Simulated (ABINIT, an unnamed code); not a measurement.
# AlN (Fm-3m): elastic constants by linear response, part 2 of 3

Aim: elastic and dielectric response of AlN (Fm-3m).

ABINIT 10.8.3; DFT LDA, scalar-relativistic, plane waves, PseudoDojo stringent norm-conserving pseudopotentials.

So far. Step 3 (Relaxation): The volume changes by -4.7 % in this run and stands -4.7 % from the first cell. The relaxed cell has a = 4.004 Å (conventional setting).

### Step 6. Zone-centre response

The derivative of the wavefunctions by k comes first, since the response to a field is built on it; then the field and the displacements that symmetry doesn't supply are solved at q = 0. Strain perturbations add the elastic tensor; with an inversion centre the piezoelectric one vanishes.

It reads the wavefunctions written in step 4.

dfpt_gamma.abi

```
ndtset 2

# common to the responses
getwfk_filepath "gso_WFK"
kptopt 2
nqpt 1
qpt 0.0 0.0 0.0
asr 0
chneut 0

# d/dk
rfelfd1 2
rfdir1 1 1 1
iscf1 -3
tolwfr1 1.0d-20

# displacements, field, strain
rfphon2 1
rfatpol2 1 2
rfdir2 1 1 1
rfelfd2 3
getddk2 1
rfstrs2 3
tolvrs2 1.0d-10
prtwf2 0

# basis, mesh and filling
ecut 36.0
ecutsm 0.5
ngkpt 6 6 6
nshiftk 4
shiftk 
    0.5 0.5 0.5
    0.5 0.0 0.0
    0.0 0.5 0.0
    0.0 0.0 0.5
istwfk *1
occopt 1
nband 4
nstep 100
diemac 9.0
prtebands 0
prtgsr 0
useylm 1

# cell and atoms
acell 3*1.0 Angstrom
rprim 
    -2.00185458 0.0 2.00185458
    0.0 2.00185458 2.00185458
    -2.00185458 2.00185458 0.0
ntypat 2
znucl 13 7
natom 2
typat 1 2
xred 
    0.5 0.5 0.5
    0.0 0.0 0.0
pp_dirpath "./pseudo"
pseudos "Al.upf, N.upf"
```

On the command line:

```sh
OMP_NUM_THREADS=1 mpirun -n 2 abinit dfpt_gamma.abi > dfpt_gamma.log
```

Numbers of over 12 decimals in the logs are rounded to 6 here.

dfpt_gamma.abo, the main output file:

```text
[banners, grids, parts of the stress and lines that vanish by symmetry left out]
- input  file    -> dfpt_gamma.abi
- output file    -> dfpt_gamma.abo
- root for input  files -> dfpt_gammai
[...]
DATASET    1 : space group Fm -3 m (#225); Bravais cF (face-center cubic)
[...]
nfft =       27000          nkpt =         432
[...]
DATASET    2 : space group Fm -3 m (#225); Bravais cF (face-center cubic)
[...]
nfft =       27000          nkpt =         432
[...]
== DATASET  1 ==================================================================
[...]
cutoff_energies: {ecut:  36.0, pawecutdg:  -1.0, }
[...]
-  7.00000   5.00000  180309                  znucl, zion, pspdat
[...]
Perturbation : derivative vs k along direction   1
[...]
-ETOT  1  -16.827347945187     -1.683E+01 2.503E+00 0.000E+00
 ETOT  2  -16.876762887528     -4.941E-02 6.646E-02 0.000E+00
 ETOT  3  -16.877168639515     -4.058E-04 1.381E-04 0.000E+00
 ETOT  4  -16.877173542760     -4.903E-06 7.606E-06 0.000E+00
 ETOT  5  -16.877173615005     -7.225E-08 5.487E-08 0.000E+00
[...]
At SCF step   13   max residual=  9.99E-21 < tolwfr=  1.00E-20 =>converged.
[...]
Perturbation : derivative vs k along direction   2
[...]
-ETOT  1  -16.827347943961     -1.683E+01 2.503E+00 0.000E+00
[...]
At SCF step   13   max residual=  9.99E-21 < tolwfr=  1.00E-20 =>converged.
[...]
Perturbation : derivative vs k along direction   3
[...]
-ETOT  1  -16.827347942734     -1.683E+01 2.503E+00 0.000E+00
[...]
At SCF step   13   max residual=  9.99E-21 < tolwfr=  1.00E-20 =>converged.
[...]
1        1       1.3976225517   -0.0000000000
     1        2      -0.6988112758   -0.0000000000
     1        3      -0.6988112758    0.0000000000
     2        1      -0.6988112758   -0.0000000000
     2        2       1.3976225517   -0.0000000000
     2        3       0.6988112758   -0.0000000000
     3        1      -0.6988112758    0.0000000000
     3        2       0.6988112758   -0.0000000000
     3        3       1.3976225517   -0.0000000000
[...]
== DATASET  2 ==================================================================
[...]
cutoff_energies: {ecut:  36.0, pawecutdg:  -1.0, }
[...]
Perturbation : displacement of atom   1   along direction   1
[...]
-ETOT  1   2.439670     -1.420E+01 1.227E-01 2.963E+02
[...]
At SCF step    8       vres2   =  3.10E-13 < tolvrs=  1.00E-10 =>converged.
[...]
Perturbation : displacement of atom   2   along direction   1
[...]
-ETOT  1   5.121284     -1.040E+03 3.159E+00 3.748E+03
[...]
At SCF step    8       vres2   =  1.34E-11 < tolvrs=  1.00E-10 =>converged.
[...]
Perturbation : homogeneous electric field along direction   1
[...]
-ETOT  1  -69.073481117050     -6.907E+01 4.230E+00 4.323E+03
[...]
At SCF step    8       vres2   =  3.68E-12 < tolvrs=  1.00E-10 =>converged.
[...]
-ETOT  1   4.254688     -1.583E+01 9.643E+00 4.700E+03
[...]
At SCF step    9       vres2   =  1.23E-12 < tolvrs=  1.00E-10 =>converged.
[...]
-ETOT  1   4.254014     -1.583E+01 9.643E+00 4.699E+03
[...]
-ETOT  1   4.256953     -1.583E+01 9.643E+00 4.703E+03
[...]
-ETOT  1   1.354654     -6.771E+00 2.982E+00 5.358E+02
[...]
-ETOT  1   1.354712     -6.771E+00 2.982E+00 5.358E+02
[...]
At SCF step    7       vres2   =  1.77E-12 < tolvrs=  1.00E-10 =>converged.
[...]
-ETOT  1   1.354640     -6.771E+00 2.982E+00 5.358E+02
[...]
ETOT  6   1.216987     -1.289E-10 1.245E-11 1.621E-09
 ETOT  7   1.216987     -1.449E-12 2.682E-13 1.689E-12
 At SCF step    7       vres2   =  1.69E-12 < tolvrs=  1.00E-10 =>converged.
[...]
Dielectric tensor, in cartesian coordinates,
[...]
1    4   1    4         4.9556912139        -0.0000000000
   1    4   2    4         0.0000000000        -0.0000000000
   1    4   3    4         0.0000000000        -0.0000000000
   2    4   1    4         0.0000000000        -0.0000000000
   2    4   2    4         4.9556912139        -0.0000000000
   2    4   3    4        -0.0000000000        -0.0000000000
   3    4   1    4         0.0000000000        -0.0000000000
   3    4   2    4        -0.0000000000        -0.0000000000
   3    4   3    4         4.9556912139        -0.0000000000
  Effective charges, in cartesian coordinates,
[...]
1    1   1    4         2.9268778248         0.0000000000
   2    1   1    4         0.0000000000         0.0000000000
   3    1   1    4        -0.0000000000         0.0000000000
   1    2   1    4        -2.9270523191         0.0000000000
   2    2   1    4        -0.0000000000         0.0000000000
[...]
Effective charges, in cartesian coordinates,
[...]
Rigid-atom elastic tensor , in cartesian coordinates,
[...]
Rigid-atom proper piezoelectric tensor, in cartesian coordinates,
[...]
2    4   2    6         0.0000000000         0.0000000000
   2    4   3    6         0.0000000000         0.0000000000
   3    4   1    5         0.0000000000         0.0000000000
   3    4   2    5         0.0000000000         0.0000000000
   3    4   3    5         0.0000000000         0.0000000000
   3    4   1    6         0.0000000000         0.0000000000
   3    4   2    6         0.0000000000         0.0000000000
   3    4   3    6         0.0000000000         0.0000000000
  Phonon wavevector (reduced coordinates) :  0.00000  0.00000  0.00000
 Phonon energies in Hartree :
[...]
Phonon frequencies in cm-1    :
-  1.581743E+00  1.581743E+00  1.581743E+00  4.840121E+02  4.840121E+02
-  4.840121E+02
  Phonon at Gamma, with non-analyticity in the
[...]
Phonon energies in Hartree :
[...]
Phonon frequencies in cm-1    :
-  1.581743E+00  1.581743E+00  1.581752E+00  4.840121E+02  4.840121E+02
-  8.996088E+02
  Phonon at Gamma, with non-analyticity in the
[...]
Phonon energies in Hartree :
[...]
Phonon frequencies in cm-1    :
-  1.581743E+00  1.581743E+00  1.581752E+00  4.840121E+02  4.840121E+02
-  8.996088E+02
  Phonon at Gamma, with non-analyticity in the
[...]
Phonon energies in Hartree :
[...]
Phonon frequencies in cm-1    :
-  1.581743E+00  1.581743E+00  1.581752E+00  4.840121E+02  4.840121E+02
-  8.996088E+02
[...]
fcart2     0.0000000000E+00  0.0000000000E+00  0.0000000000E+00
           strten2     0.0000000000E+00  0.0000000000E+00  0.0000000000E+00
================================================================================
```

Hardware: 2 MPI ranks of Arm Neoverse V2, shared host.

This step gave:

```yaml
miss_of_the_charge_sum_rule: 1.74e-4 e
largest_acoustic_frequency_at_the_zone_centre_before_the_sum_rule: 1.58 cm⁻¹
highest_optical_zone_centre_mode_no_lo_to_term: 484.0 cm⁻¹
lowest_optical_zone_centre_mode: 484.0 cm⁻¹
mean_high_frequency_dielectric_constant: 4.956
largest_born_charge_in_size_third_of_the_trace: 2.927 e
```

Born charge (rows field, columns displacement), before the sum rule (e), principal values of the symmetric part by kind of site:

| atom | atoms with these values | low | middle | high | mean |
| --- | --- | --- | --- | --- | --- |
| Al1 | 1 | 2.93 | 2.93 | 2.93 | 2.93 |
| N2 | 1 | -2.93 | -2.93 | -2.93 | -2.93 |

In full for N2:

```
-2.93  0.00  0.00
 0.00 -2.93  0.00
 0.00  0.00 -2.93
```

High-frequency dielectric tensor:

```
4.96 0.00 0.00
0.00 4.96 0.00
0.00 0.00 4.96
```

The acoustic modes at Γ come out as far as 1.6 cm⁻¹ from zero, where they should vanish, a small numerical error; the Born charges miss their sum rule by 1.7e-4 e, which is good.

### Step 7. Zone-centre analysis

anaddb reads the merged derivatives, imposes the acoustic sum rule and charge neutrality, and adds the LO-TO term along chosen directions. Relaxed-ion constants follow from the clamped ones, the internal strain and the force constants.

anaddb.abi

```
ddb_filepath "gamma_DDB"
output_file "anaddb.abo"
outdata_prefix "anaddb"
asr 1
chneut 1
enunit 2
eivec 1
nph1l 1
qph1l 0.0 0.0 0.0 1.0
dieflag 3
nph2l 3
qph2l 
    1.0 0.0 0.0 0.0
    0.0 0.0 1.0 0.0
    1.0 1.0 1.0 0.0
elaflag 3
instrflag 1
```

mrgddb.in

```
gamma_DDB
merged
2
dfpt_gammao_DS2_DDB
gso_DDB
```

On the command line:

```sh
mrgddb < mrgddb.in > mrgddb.log
OMP_NUM_THREADS=1 anaddb anaddb.abi > anaddb.log
```

anaddb.abo, the main output file:

```text
[banners, grids, parts of the stress and lines that vanish by symmetry left out]
-outvars_anaddb: echo values of input variables ----------------------

 Flags :
[...]
Dielectric Tensor and Effective Charges
[...]
Effective charge tensors after
[...]
Phonon wavevector (reduced coordinates) :  0.00000  0.00000  0.00000
 Phonon energies in Hartree :
[...]
Phonon energies in meV     :
-  0.000000E+00  0.000000E+00  0.000000E+00  6.000924E+01  6.000924E+01
-  6.000924E+01
 Phonon frequencies in cm-1    :
-  0.000000E+00  0.000000E+00  0.000000E+00  4.840071E+02  4.840071E+02
-  4.840071E+02
 Phonon frequencies in Thz     :
-  0.000000E+00  0.000000E+00  0.000000E+00  1.451017E+01  1.451017E+01
-  1.451017E+01
 Phonon energies in Kelvin  :
-  0.000000E+00  0.000000E+00  0.000000E+00  6.963783E+02  6.963783E+02
-  6.963783E+02
[...]
-  1  0.00000000E+00 -8.09253125E-07  3.65839086E-03
-     0.00000000E+00  0.00000000E+00  0.00000000E+00
-  2  0.00000000E+00 -8.09253091E-07  3.65839070E-03
-     0.00000000E+00  0.00000000E+00  0.00000000E+00
[...]
-  1  2.87161352E-07 -3.65839085E-03 -8.09253126E-07
-     0.00000000E+00  0.00000000E+00  0.00000000E+00
-  2  2.87161340E-07 -3.65839069E-03 -8.09253092E-07
-     0.00000000E+00  0.00000000E+00  0.00000000E+00
[...]
-  1  3.65839093E-03  2.87161356E-07  0.00000000E+00
-     0.00000000E+00  0.00000000E+00  0.00000000E+00
-  2  3.65839078E-03  2.87161344E-07  0.00000000E+00
-     0.00000000E+00  0.00000000E+00  0.00000000E+00
[...]
-  1  0.00000000E+00  0.00000000E+00  2.63587778E-03
-     0.00000000E+00  0.00000000E+00  0.00000000E+00
-  2  0.00000000E+00  0.00000000E+00 -5.07755854E-03
-     0.00000000E+00  0.00000000E+00  0.00000000E+00
[...]
-  1  1.47829419E-07 -2.63587778E-03  0.00000000E+00
-     0.00000000E+00  0.00000000E+00  0.00000000E+00
-  2 -2.84767577E-07  5.07755853E-03  0.00000000E+00
-     0.00000000E+00  0.00000000E+00  0.00000000E+00
[...]
-  1  2.63587778E-03  1.47829419E-07  0.00000000E+00
-     0.00000000E+00  0.00000000E+00  0.00000000E+00
-  2 -5.07755853E-03 -2.84767577E-07  0.00000000E+00
-     0.00000000E+00  0.00000000E+00  0.00000000E+00
[...]
-     1          0.000000    -0.000000     0.000000     0.000000
-     2          0.000000    -0.000000    -0.000000     0.000000
-     3          0.000000     0.000000     0.000000     0.000000
-     4         -0.000000     0.000000     3.946354     3.946354
-     5          0.000221    -3.946354     0.000000     3.946354
-     6          3.946354     0.000221     0.000000     3.946354
[...]
-   1     Real    0.0000E+00  0.0000E+00  0.0000E+00  0.0000E+00  0.0000E+00  0.0000E+00  0.0000E+00
[...]
-   2     Real    0.0000E+00  0.0000E+00  0.0000E+00  0.0000E+00  0.0000E+00  0.0000E+00  0.0000E+00
[...]
-   3     Real    0.0000E+00  0.0000E+00  0.0000E+00  0.0000E+00  0.0000E+00  0.0000E+00  0.0000E+00
[...]
-   4     Real    0.0000E+00  0.0000E+00  5.0972E-04  0.0000E+00  0.0000E+00  0.0000E+00  5.0972E-04
[...]
-   5     Real    1.6033E-12  5.0972E-04  0.0000E+00 -2.8587E-08  0.0000E+00  0.0000E+00  5.0972E-04
[...]
-   6     Real    5.0972E-04  1.6033E-12  0.0000E+00  2.8587E-08  0.0000E+00  0.0000E+00  5.0972E-04
[...]
Phonon at Gamma, with non-analyticity in the
[...]
Phonon energies in Hartree :
[...]
Phonon energies in meV     :
-  0.000000E+00  0.000000E+00  0.000000E+00  6.000924E+01  6.000924E+01
-  1.115362E+02
 Phonon frequencies in cm-1    :
-  0.000000E+00  0.000000E+00  0.000000E+00  4.840071E+02  4.840071E+02
-  8.996001E+02
 Phonon frequencies in Thz     :
-  0.000000E+00  0.000000E+00  0.000000E+00  1.451017E+01  1.451017E+01
-  2.696933E+01
 Phonon energies in Kelvin  :
-  0.000000E+00  0.000000E+00  0.000000E+00  6.963783E+02  6.963783E+02
-  1.294324E+03
[...]
-  1  0.00000000E+00  8.10227400E-07 -3.65839086E-03
-     0.00000000E+00  0.00000000E+00  0.00000000E+00
-  2  0.00000000E+00  8.10227365E-07 -3.65839070E-03
-     0.00000000E+00  0.00000000E+00  0.00000000E+00
[...]
Phonon at Gamma, with non-analyticity in the
[...]
Phonon energies in Hartree :
[...]
Phonon energies in meV     :
-  0.000000E+00  0.000000E+00  0.000000E+00  6.000924E+01  6.000924E+01
-  1.115362E+02
 Phonon frequencies in cm-1    :
-  0.000000E+00  0.000000E+00  0.000000E+00  4.840071E+02  4.840071E+02
-  8.996001E+02
 Phonon frequencies in Thz     :
-  0.000000E+00  0.000000E+00  0.000000E+00  1.451017E+01  1.451017E+01
-  2.696933E+01
 Phonon energies in Kelvin  :
-  0.000000E+00  0.000000E+00  0.000000E+00  6.963783E+02  6.963783E+02
-  1.294324E+03
[...]
Phonon at Gamma, with non-analyticity in the
[...]
Phonon energies in Hartree :
[...]
Phonon energies in meV     :
-  0.000000E+00  0.000000E+00  0.000000E+00  6.000924E+01  6.000924E+01
-  1.115362E+02
 Phonon frequencies in cm-1    :
-  0.000000E+00  0.000000E+00  0.000000E+00  4.840071E+02  4.840071E+02
-  8.996001E+02
 Phonon frequencies in Thz     :
-  0.000000E+00  0.000000E+00  0.000000E+00  1.451017E+01  1.451017E+01
-  2.696933E+01
 Phonon energies in Kelvin  :
-  0.000000E+00  0.000000E+00  0.000000E+00  6.963783E+02  6.963783E+02
-  1.294324E+03
[...]
-  1  3.57444784E-07 -3.65839025E-03 -2.20383180E-06
-     0.00000000E+00  0.00000000E+00  0.00000000E+00
-  2  3.57407806E-07 -3.65839013E-03 -2.20386867E-06
-     0.00000000E+00  0.00000000E+00  0.00000000E+00
[...]
-  1  3.65839087E-03  3.57088517E-07  5.49563175E-07
-     0.00000000E+00  0.00000000E+00  0.00000000E+00
-  2  3.65839076E-03  3.57125455E-07  5.49600105E-07
-     0.00000000E+00  0.00000000E+00  0.00000000E+00
[...]
-  1  4.68885445E-04  1.58463278E-03 -2.05351822E-03
-     0.00000000E+00  0.00000000E+00  0.00000000E+00
-  2 -9.03225980E-04 -3.05251850E-03  3.95574448E-03
-     0.00000000E+00  0.00000000E+00  0.00000000E+00
[...]
-  1  2.10048746E-03 -1.45631044E-03 -6.44177023E-04
-     0.00000000E+00  0.00000000E+00  0.00000000E+00
-  2 -4.04622251E-03  2.80532790E-03  1.24089461E-03
-     0.00000000E+00  0.00000000E+00  0.00000000E+00
[...]
Direction                     Dielectric constant
[...]
Elastic Tensor (clamped ion) (unit:10^2GP):
[...]
Elastic Tensor (relaxed ion) (unit:10^2GP):
[...]
0.0000000  -0.0000000   0.0000000   0.0000000   0.3023992  -0.0000000
   0.0000000   0.0000000  -0.0000000   0.0000000  -0.0000000   0.3023992
-
```

This step gave:

```
mean static dielectric constant      : 17.12
highest mode moved by the LO-TO term : 899.6 cm⁻¹
```

No LO-TO term; unit eigenvectors of the mass-weighted matrix, from anaddb's displacements. Modes at Γ, with each element's share of the kinetic energy:

| mode | frequency (cm⁻¹) | symmetry | Al % | N % |
| --- | --- | --- | --- | --- |
| 1 | 0.0 | acoustic | 66 | 34 |
| 2 | 0.0 | acoustic | 66 | 34 |
| 3 | 0.0 | acoustic | 66 | 34 |
| 4 | 484.0 | T1u | 34 | 66 |
| 5 | 484.0 | T1u | 34 | 66 |
| 6 | 484.0 | T1u | 34 | 66 |

Displacements in mode 4 (484.0 cm⁻¹), the largest set to 1:
```
Al1  0.00  0.00  0.52
N2   0.00  0.00 -1.00
```

Trace of the oscillator strength, degenerate modes summed. Lines of the infrared spectrum (strongest = 100):

| position (cm⁻¹) | lines merged | IR intensity, relative |
| --- | --- | --- |
| 484 | 3 | 100 |

Static dielectric tensor (ions relaxed, fixed cell):

```
17.12  0.00  0.00
 0.00 17.12  0.00
 0.00  0.00 17.12
```

C, clamped ions (GPa):

```
484.3 171.3 171.3   0.0   0.0   0.0
171.3 484.3 171.3   0.0   0.0   0.0
171.3 171.3 484.3   0.0   0.0   0.0
  0.0   0.0   0.0 330.7   0.0   0.0
  0.0   0.0   0.0   0.0 330.7   0.0
  0.0   0.0   0.0   0.0   0.0 330.7
```

C, relaxed ions (GPa):

```
484.3 171.3 171.3   0.0   0.0   0.0
171.3 484.3 171.3   0.0   0.0   0.0
171.3 171.3 484.3   0.0   0.0   0.0
  0.0   0.0   0.0 330.7   0.0   0.0
  0.0   0.0   0.0   0.0 330.7   0.0
  0.0   0.0   0.0   0.0   0.0 330.7
```

The rule moves no optical mode by more than 0.1 cm⁻¹.

(Part 2 of 3 ends here.)

[Host names and launcher messages were left out of these logs when they were recorded.]

[Logs are printed without paths, hosts, clocks, repeated set-up lines and the standing remarks that a program may print on its own settings, such as how far it seeks lower states.]

[Hosts, paths, dates, database ids (printed as entryN), source tags and the programs' standing remarks are cut or masked in the printed files.]
